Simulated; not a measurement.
# GaN (P6_3mc): Se_N, q = 0, part 2 of 2

Aim: the structure, spin and electronic states of Se_N in GaN (P6_3mc) with charge 0. The model is a cell of 72 host atoms with 1 N taken out and 1 Se put in.

Plane-wave PAW DFT, r2SCAN; relaxation and single points of a defect supercell.

So far: Set-up; Relaxing the atoms, r2SCAN.

**3. Levels and charges at this geometry**

Level of this step: plane-wave PAW DFT, r2SCAN; single point of a neutral defect supercell on the structure relaxed with r2SCAN; PAW set soft_1.

Defect states can disperse in a cell of this size, so the energy is taken again at a 2×2×2 shifted mesh, on the relaxed structure. This run also reports how far each state near the gap is spread, and the spin density at the nuclei.

The sampling is now a 2×2×2 shifted mesh.

Contents of q0_M1.point/input.yaml:

```yaml
crystal:
  checkpoint: "../q0_M1.relax.run"
  host: checkpoint
basis:
  ecutwfc: 500
  xc_grid: 2
hamiltonian:
  xc: r2scan
  pseudopotentials: { kind: paw, paw: { folder: soft_1 } }
kpoints:
  mp_grid: { grid: [2, 2, 2], shift: [0.5, 0.5, 0.5] }
magnetization:
  spin_polarized: true
  initial_magnetization: 1
  spin_locking: { lock_magnetization: hard }
scf:
  occupations: { method: fermi_dirac, width: 0.01 }
  max_iter: 100
output:
  forces: true
  eigenvalues: true
  charged_corrections:
    epsilon: [5.83, 5.83, 6.02]
    static_epsilon: [10.1, 10.1, 11.19]
    defect_position: [0.555556, 0.444444, 0.437947]
  eigenstates: { localisation: true }
  populations: true
  efg: {}
  band_densities: [{ bands: [v1, v1] }, { bands: [c1, c1] }]
  write_density: true
  write_potential: true
  volumetric_format: npy
checkpoint:
  read: "../q0_M1.relax.run"
  write: "../q0_M1.point.run"
  compress: false
  write_wavefunctions: false
  write_every: 100000
```

On the command line:

```
$ dft run input.yaml --threads 8 --pin off --max-ram 15073MiB --backend cpu --events-out ev --progress --plain --runs-dir out
```

Numbers of over 12 decimals in the logs are rounded to 6 here.

Log:

```text
[...]
crystal.checkpoint: the structure is that of <dir>, a `relax` run, at its step 6: its result, under r2scan at a charge of 0 e; 72 atoms read, 0 with a starting moment; crystal.structure_sha256 for this input is
[...]
Crystal: 72 atoms, lattice volume = 818.845 Å³
Basis set: ecut = 500 eV, 20899 PW (Γ), exchange–correlation on 144×144×160 points (8 copies of the dense FFT grid, shifted against one another)
Bands: 402, of which v1, the nominal top of the filled ones, is band 330 counted from 1 (329 counted from 0)
Symmetry: 1 space group operations
[...]
k-points: 4 of 8 (time reversal used)
[...]
Stability of the state it starts from, as read at its close in the collinear treatment: not read, because the mixer in use, unlike msr1, does not test its closes by its own steps (another_mixer); its run was given moments
Starting moments: Σ|m| = 1 μB on 72 of 72 sites; this step starts from the density that it was given
[...]
SCF iter  10: F=-155439.076701 eV  HF=-155439.076701 eV  |F-HF|=5.06e-9  |Δ(HF+E_count)|=   2.41e-8  Δρ=1.32e-6 (↑1.31e-6 ↓1.32e-6)  dr2=2.83e-8  dr2_τ=1.89e-10  dr2_m=5.09e-10  M=1.000 μB ∫|m|=1.092 μB  ethr=1.30e-11  ⟨swp⟩=6.0  Hψ=16199  notcnv=0
SCF 1 converged in 10 iterations: F = -155439.076701 eV  dr2 = 2.83e-8
[...]
this state was not tested for a lower state beside it, because the mixer in use, unlike msr1, does not test its closes by its own steps (another_mixer; see scf.mixing.algorithm and scf.lower_state_search)
SCF converged after 10 iterations
Magnetization: 1.0000 μB (330.0000 up, 329.0000 down)
Absolute magnetization: 1.0497 μB (∫|ρ↑−ρ↓|, with the PAW one-centre terms)
[...]
Per-site moments (μB) at R_I (Å): [(0.0021997, 0.799737), (0.00267334, 0.799549), (0.014200, 0.785010), [... 69 left out ...]
Free energy (F): -155439.076701 eV
[...]
Internal energy: -155439.076701 eV  (E = F + TS)
E sigma→0 (E₀):  -155439.076701 eV
Fermi energy:    13.237128 (↑ 13.809101, ↓ 11.311594) eV
[...]
--- Forces (eV/Å), atoms counted from 1 ---
  atom   1  Ga    -0.02084026     0.00945639    -0.00143469
  atom   2  Ga     0.00858951    -0.01087651     0.00543699
  atom   3  N      0.00217619    -0.02915610     0.00528993
  [... 7 atoms left out ...]
  atom  11  N      0.00668120     0.04106347     0.02529619
  [... 14 atoms left out ...]
  atom  26  Ga     0.02516755     0.01886721     0.02339040
  [... 6 atoms left out ...]
  atom  33  Ga    -0.01013440     0.00820790     0.01093264
  atom  34  Ga     0.05025496    -0.02342648     0.00053420
  atom  35  Se    -0.01532917     0.00761071    -0.04135259
  [... 1 atom left out ...]
  atom  37  Ga    -0.00403039     0.00765842    -0.00232535
  [... 5 atoms left out ...]
  atom  43  N     -0.03767413    -0.02581585    -0.00347429
  [... 14 atoms left out ...]
  atom  58  Ga    -0.03230267    -0.04047883     0.00392493
  [... 8 atoms left out ...]
  atom  67  N      0.03206831     0.00088371     0.00578660
  [... 5 atoms left out ...]
  max |Σ_I F_I| component: 7.95e-3 eV/Å
--- PAW observables at the nuclei: V_zz in 10²¹ V/m², potentials from the cell's mean, atoms counted from 1 ---
  [... 4 lines on atoms farther from the defect left out ...]
  atom   3  N  V_zz =    -1.528801   η = 0.9102   by run symmetry: allowed
            electrostatic potential = -518.224165 V   contact ρ = 1412.645215 e/Å³   contact ρ_s (e/Å³): all electrons +0.573917, valence +0.562693
  [... 14 lines on atoms farther from the defect left out ...]
  atom  11  N  V_zz =    -1.441773   η = 0.9609   by run symmetry: allowed
[...]
atom  26  Ga V_zz =   +10.228689   η = 0.0548   by run symmetry: allowed
[...]
atom  33  Ga V_zz =   +12.423811   η = 0.0149   by run symmetry: allowed
[...]
atom  34  Ga V_zz =   +10.398520   η = 0.0548   by run symmetry: allowed
[...]
atom  35  Se V_zz =    +1.348185   η = 0.2280   by run symmetry: allowed
[...]
atom  37  Ga V_zz =    +1.006585   η = 0.2003   by run symmetry: allowed
[...]
atom  43  N  V_zz =    -1.445394   η = 0.9771   by run symmetry: allowed
[...]
atom  58  Ga V_zz =   +10.324241   η = 0.0483   by run symmetry: allowed
[...]
atom  67  N  V_zz =    -1.555493   η = 0.9366   by run symmetry: allowed
[...]
--- Band table (eV; the first three rows and the last of 8) ---
[...]
[... further k-points left out ...]
--- Löwdin populations: 72 sites ---
  site symbol       q [e]    m [muB]
     0     Ga     12.1503     0.0109
     1     Ga     12.1470     0.0121
     2      N      5.8208     0.0168
  [... 7 atoms left out ...]
    10      N      5.8204     0.0175
  [... 14 atoms left out ...]
    25     Ga     12.2798     0.0200
  [... 6 atoms left out ...]
    32     Ga     12.2602     0.0123
    33     Ga     12.2804     0.0212
    34     Se     15.9972     0.0000
  [... 1 atom left out ...]
    36     Ga     12.1633     0.0238
  [... 5 atoms left out ...]
    42      N      5.8206     0.0176
  [... 14 atoms left out ...]
    57     Ga     12.2806     0.0211
  [... 8 atoms left out ...]
    66      N      5.8208     0.0173
  [... 5 atoms left out ...]
  spilling = 0.001738 (of n_electrons = 659.000000)
--- Band densities, each state counted as filled ---
  window                                       electrons  max residual (eV)  cut levels
  bands: [v1, v1]                    1.000000 + 1.000000             1.4e-4           0
  bands: [c1, c1]                    1.000000 + 1.000000             1.5e-4           0
```

The job ended after 3.3 min (8 threads of Arm Neoverse V2, shared host; peak memory 9.9 GiB).

Under r2SCAN at a 2×2×2 shifted mesh the largest force component on this structure is 0.05 eV/Å.

From eigenstates.tsv, first k-point; energies on the run's zero. The participation number counts the atoms that a state is spread over, of 72; bands count from 0.

| spin | band | energy (eV) | occupation | participation | largest share on | share |
| --- | --- | --- | --- | --- | --- | --- |
| down | 323 | 9.100 | 1.00 | 40.0 | N15 | 0.04 |
| down | 324 | 9.142 | 1.00 | 38.0 | Se35 | 0.06 |
| down | 325 | 9.172 | 1.00 | 44.3 | N4 | 0.04 |
| down | 326 | 9.201 | 1.00 | 42.8 | Se35 | 0.05 |
| down | 327 | 9.406 | 1.00 | 47.2 | N60 | 0.04 |
| down | 328 | 9.461 | 1.00 | 46.1 | Se35 | 0.04 |
| down | 329 | 13.574 | 0.00 | 66.9 | N19 | 0.02 |
| down | 330 | 14.231 | 0.00 | 46.1 | Ga26 | 0.06 |
| down | 331 | 14.344 | 0.00 | 53.8 | Ga34 | 0.05 |
| down | 332 | 14.540 | 0.00 | 61.4 | Ga58 | 0.04 |
| down | 333 | 14.567 | 0.00 | 61.4 | N28 | 0.03 |
| up | 324 | 9.115 | 1.00 | 38.0 | Se35 | 0.06 |
| up | 325 | 9.146 | 1.00 | 44.1 | N4 | 0.04 |
| up | 326 | 9.176 | 1.00 | 42.6 | Se35 | 0.05 |
| up | 327 | 9.379 | 1.00 | 47.1 | N60 | 0.04 |
| up | 328 | 9.435 | 1.00 | 46.0 | Se35 | 0.04 |
| up | 329 | 13.504 | 1.00 | 66.0 | N19 | 0.03 |
| up | 330 | 14.148 | 0.00 | 44.0 | Ga26 | 0.06 |
| up | 331 | 14.275 | 0.00 | 51.2 | Ga34 | 0.06 |
| up | 332 | 14.487 | 0.00 | 60.4 | Ga58 | 0.04 |
| up | 333 | 14.524 | 0.00 | 61.7 | N28 | 0.03 |
| up | 334 | 14.672 | 0.00 | 61.9 | N40 | 0.03 |

Valence electrons by atom (Löwdin), nearest atoms first, with the excess over far atoms of the same element, which can also hold differences between inequivalent host sites (the log counts sites from 0):

| atom | distance from the centre (Å) | electrons | excess |
| --- | --- | --- | --- |
| Se35 | 0.04 | 15.997 | - |
| Ga26 | 2.29 | 12.280 | 0.123 |
| Ga34 | 2.29 | 12.280 | 0.123 |
| Ga58 | 2.29 | 12.281 | 0.123 |
| Ga33 | 2.37 | 12.260 | 0.103 |
| Ga37 | 3.22 | 12.163 | 0.006 |
| N43 | 3.22 | 5.821 | -0.003 |
| N67 | 3.23 | 5.821 | -0.003 |

The atoms' spheres hold 0.59 of the 1 μB, none over 0.03 μB.

Isotropic hyperfine couplings from the contact spin densities (Fermi contact term with core polarisation, no dipolar part), the largest:

| atom | isotope | distance from the centre (Å) | contact spin density (e/Å³) | A (MHz) |
| --- | --- | --- | --- | --- |
| Ga37 | 69Ga | 3.22 | 1.88 | 299.6 |
| Ga66 | 69Ga | 3.74 | 0.879 | 140.2 |
| Ga2 | 69Ga | 3.74 | 0.875 | 139.5 |
| Ga50 | 69Ga | 3.74 | 0.852 | 135.9 |
| Ga17 | 69Ga | 5.85 | 0.786 | 125.3 |
| Ga34 | 69Ga | 2.29 | 0.779 | 124.1 |
| Ga58 | 69Ga | 2.29 | 0.768 | 122.4 |
| Ga65 | 69Ga | 3.74 | 0.755 | 120.3 |
| Ga1 | 69Ga | 3.75 | 0.740 | 117.9 |
| Ga41 | 69Ga | 3.74 | 0.734 | 117.0 |

Spin density in the ac plane at fractional y = 0.444, through the centre, with atoms of Ga and N and Se within 0.45 Å of it.

Ten even steps from '0' (-1.45 × 1e-2 e/Å³) to '9' (2.71 × 1e-2 e/Å³), each cell a mean:
```
333345643333346653333335653
333347753333359974333346763
333334543333335643333334543
333333333333333333333333333
333333333333444344333333333
333332233333441034333332233
333333333333343233333333333
333333333333334443333333333
333333333333333333333333333
333333333333333333333333333
333333333333333333333333333
333333333333333333333333333
333347753333333333333346763
333346763333333333333346764
333334443333333333333334443
333333333333333333333333333
333333333333333333333333333
333332233333333333333332233
333333233333333233333333233
333333333333333333333333333
333333333333344443333333333
333333333333344443333333333
333333333333333333333333333
333333333333333333333333333
```
Columns run along a (9.5 Å), rows up along c (10.4 Å). Atoms in or near the plane, at fractional coordinates: Ga at (0.22, 0.25), N at (0.22, 0.44), Ga at (0.22, 0.75), N at (0.22, 0.94), Ga at (0.56, 0.21), Se at (0.56, 0.43), Ga at (0.56, 0.75), N at (0.56, 0.94), Ga at (0.89, 0.25), N at (0.89, 0.44), Ga at (0.89, 0.75), N at (0.89, 0.94).

Valence density in the ac plane at fractional y = 0.444, through the centre, with atoms of Ga and N and Se within 0.45 Å of it. It is the smooth field of the valence electrons, not physical close to the nuclei.

Ten steps, logarithmic in the rise over the least value, from '0' (0 e/Å³) to '9' (38 e/Å³), each cell a mean:
```
111134432111134432111124442
100134442100134442100134442
000023331000023331000023331
000012210000012210000012211
000024531000014431000014531
100148962000138962000138972
111137751111137852111126752
111112211111112211111112211
000000000000000000000000000
000000000000000000000000000
000000000000000000000000000
111112211000112221000112221
111134432101136752100124442
100134442000148972100134442
000123321000125642000023431
000012210000012221000012210
000014431000011110000014431
000138962000014531000138962
111137852111138962111137852
111112211111137852111112211
000000000011012211010000000
000000000000000000000000000
000000000000000000000000000
111112211111112211011112221
```
Columns run along a (9.5 Å), rows up along c (10.4 Å). Atoms in or near the plane, at fractional coordinates: Ga at (0.22, 0.25), N at (0.22, 0.44), Ga at (0.22, 0.75), N at (0.22, 0.94), Ga at (0.56, 0.21), Se at (0.56, 0.43), Ga at (0.56, 0.75), N at (0.56, 0.94), Ga at (0.89, 0.25), N at (0.89, 0.44), Ga at (0.89, 0.75), N at (0.89, 0.94).

Electrostatic potential energy in the ac plane at fractional y = 0.444, through the centre, with atoms of Ga and N and Se within 0.45 Å of it. With pseudopotentials it is smooth inside the atoms' cores, unlike the true potential.

Ten even steps from '_' (-27 eV) to '@' (41 eV), each cell a mean:
```
========--____..========++--____..==========--____..==
++++++++::____..==++++++++--______==++++++++--______==
++++++++==::..--++++++++++==::..--++++++++++==::..--++
++++++++========++++++++++++======++++++++++++======++
++++++====**##++==++++++====****++==++++++++==**##++==
==++++==**@@@@%%==++++++==++@@@@%%==++++++==++@@@@%%==
++++++==++%%@@**==++++++==++%%@@##==++++++====%%@@##==
++++++++==========++++++++==========++++++++==========
++++++++++++++++++++++++++++++==++++++++++++++++++++++
++++++++++++++++++++++++++++++++++++++++++++++++++++++
++====++++++++++++++++++++++++++++++++++++++++++++++++
========++====++++====++++==------==++======++====++++
========--____::++++++++==::==++----==++++++==____..==
++++++++::____..==++++++==--**##==::==++++++--______==
++++++++==::..--++++++++==----==----++++++++++::..--++
++++++++++======++++++++++==----==++++++++++++======++
++++++++==****++==++++++++========++++++++++==****++==
++++++==++@@@@%%==++++++====**##++==++++++==++@@@@%%==
++++++==++%%@@##==++++++==++@@@@%%==++++++==++%%@@##==
++++++++==========++++++==++%%@@##==++++++++==========
++++++++++++==++++++++++++==========++++++++++++==++++
++++++++++++++++++++++++++++++==++++++++++++++++++++++
++====++++++++++++++==++++++++++++++++==++++++++++++++
========++====++++======++++====++++========++====++++
```
Columns run along a (9.5 Å; values clipped at the 3rd and 97th percentile), rows up along c (10.4 Å). Atoms in or near the plane, at fractional coordinates: Ga at (0.22, 0.25), N at (0.22, 0.44), Ga at (0.22, 0.75), N at (0.22, 0.94), Ga at (0.56, 0.21), Se at (0.56, 0.43), Ga at (0.56, 0.75), N at (0.56, 0.94), Ga at (0.89, 0.25), N at (0.89, 0.44), Ga at (0.89, 0.75), N at (0.89, 0.94).

**4. What came out**

| Quantity | Value |
| --- | --- |
| charge | 0 |
| total moment | 1.00 μB, locked in the input |
| energy gained in the first finished relaxation of this state as set up | 8.48 eV, from the randomly displaced start |
| largest displacement from the ideal sites | 0.42 Å |
| neighbours of Se35 | Ga 2.30, Ga 2.30, Ga 2.31, Ga 2.33, N 3.22, N 3.22, N 3.22, N 3.23, N 3.23, N 3.23, N 3.23, N 3.24, N 3.24, Ga 3.26 Å |
| move of Se35 off its site | 0.04 Å |
| states at the filling edge | highest filled above lowest empty |

At charge 0 the cell relaxes by 8.48 eV from its start (a figure that depends in part on that start) in its first finished relaxation; after the last one (r2SCAN) atoms stand up to 0.42 Å from the ideal sites. The energy fell by 8.480 eV from the randomly displaced start; against the sites as typed, Ga33 ends farthest off, by 0.42 Å. Under r2SCAN at a 2×2×2 shifted mesh, the highest filled level lies above the lowest empty one, over k-points or spin channels, under a smearing of 0.01 eV. Under r2SCAN the spin or a carrier reads as spread out; as far as it is, those hyperfine couplings shrink as the cell grows and aren't those of a centre alone. What this leaves open: r2SCAN makes the gap too small and tends to spread out bound carriers.

[Logs are printed without paths, hosts, clocks, repeated set-up lines and the standing remarks that a program may print on its own settings, such as how far it seeks lower states.]

[Hosts, paths, dates, database ids (printed as entryN), source tags and the programs' standing remarks are cut or masked in the printed files.]

[A defect's name tells the site on which it was built; relaxed atoms can leave that site.]

[For some hosts the program warned that the k-mesh of the response run may be too coarse for force constants and the static dielectric constant; such warnings are not shown here.]
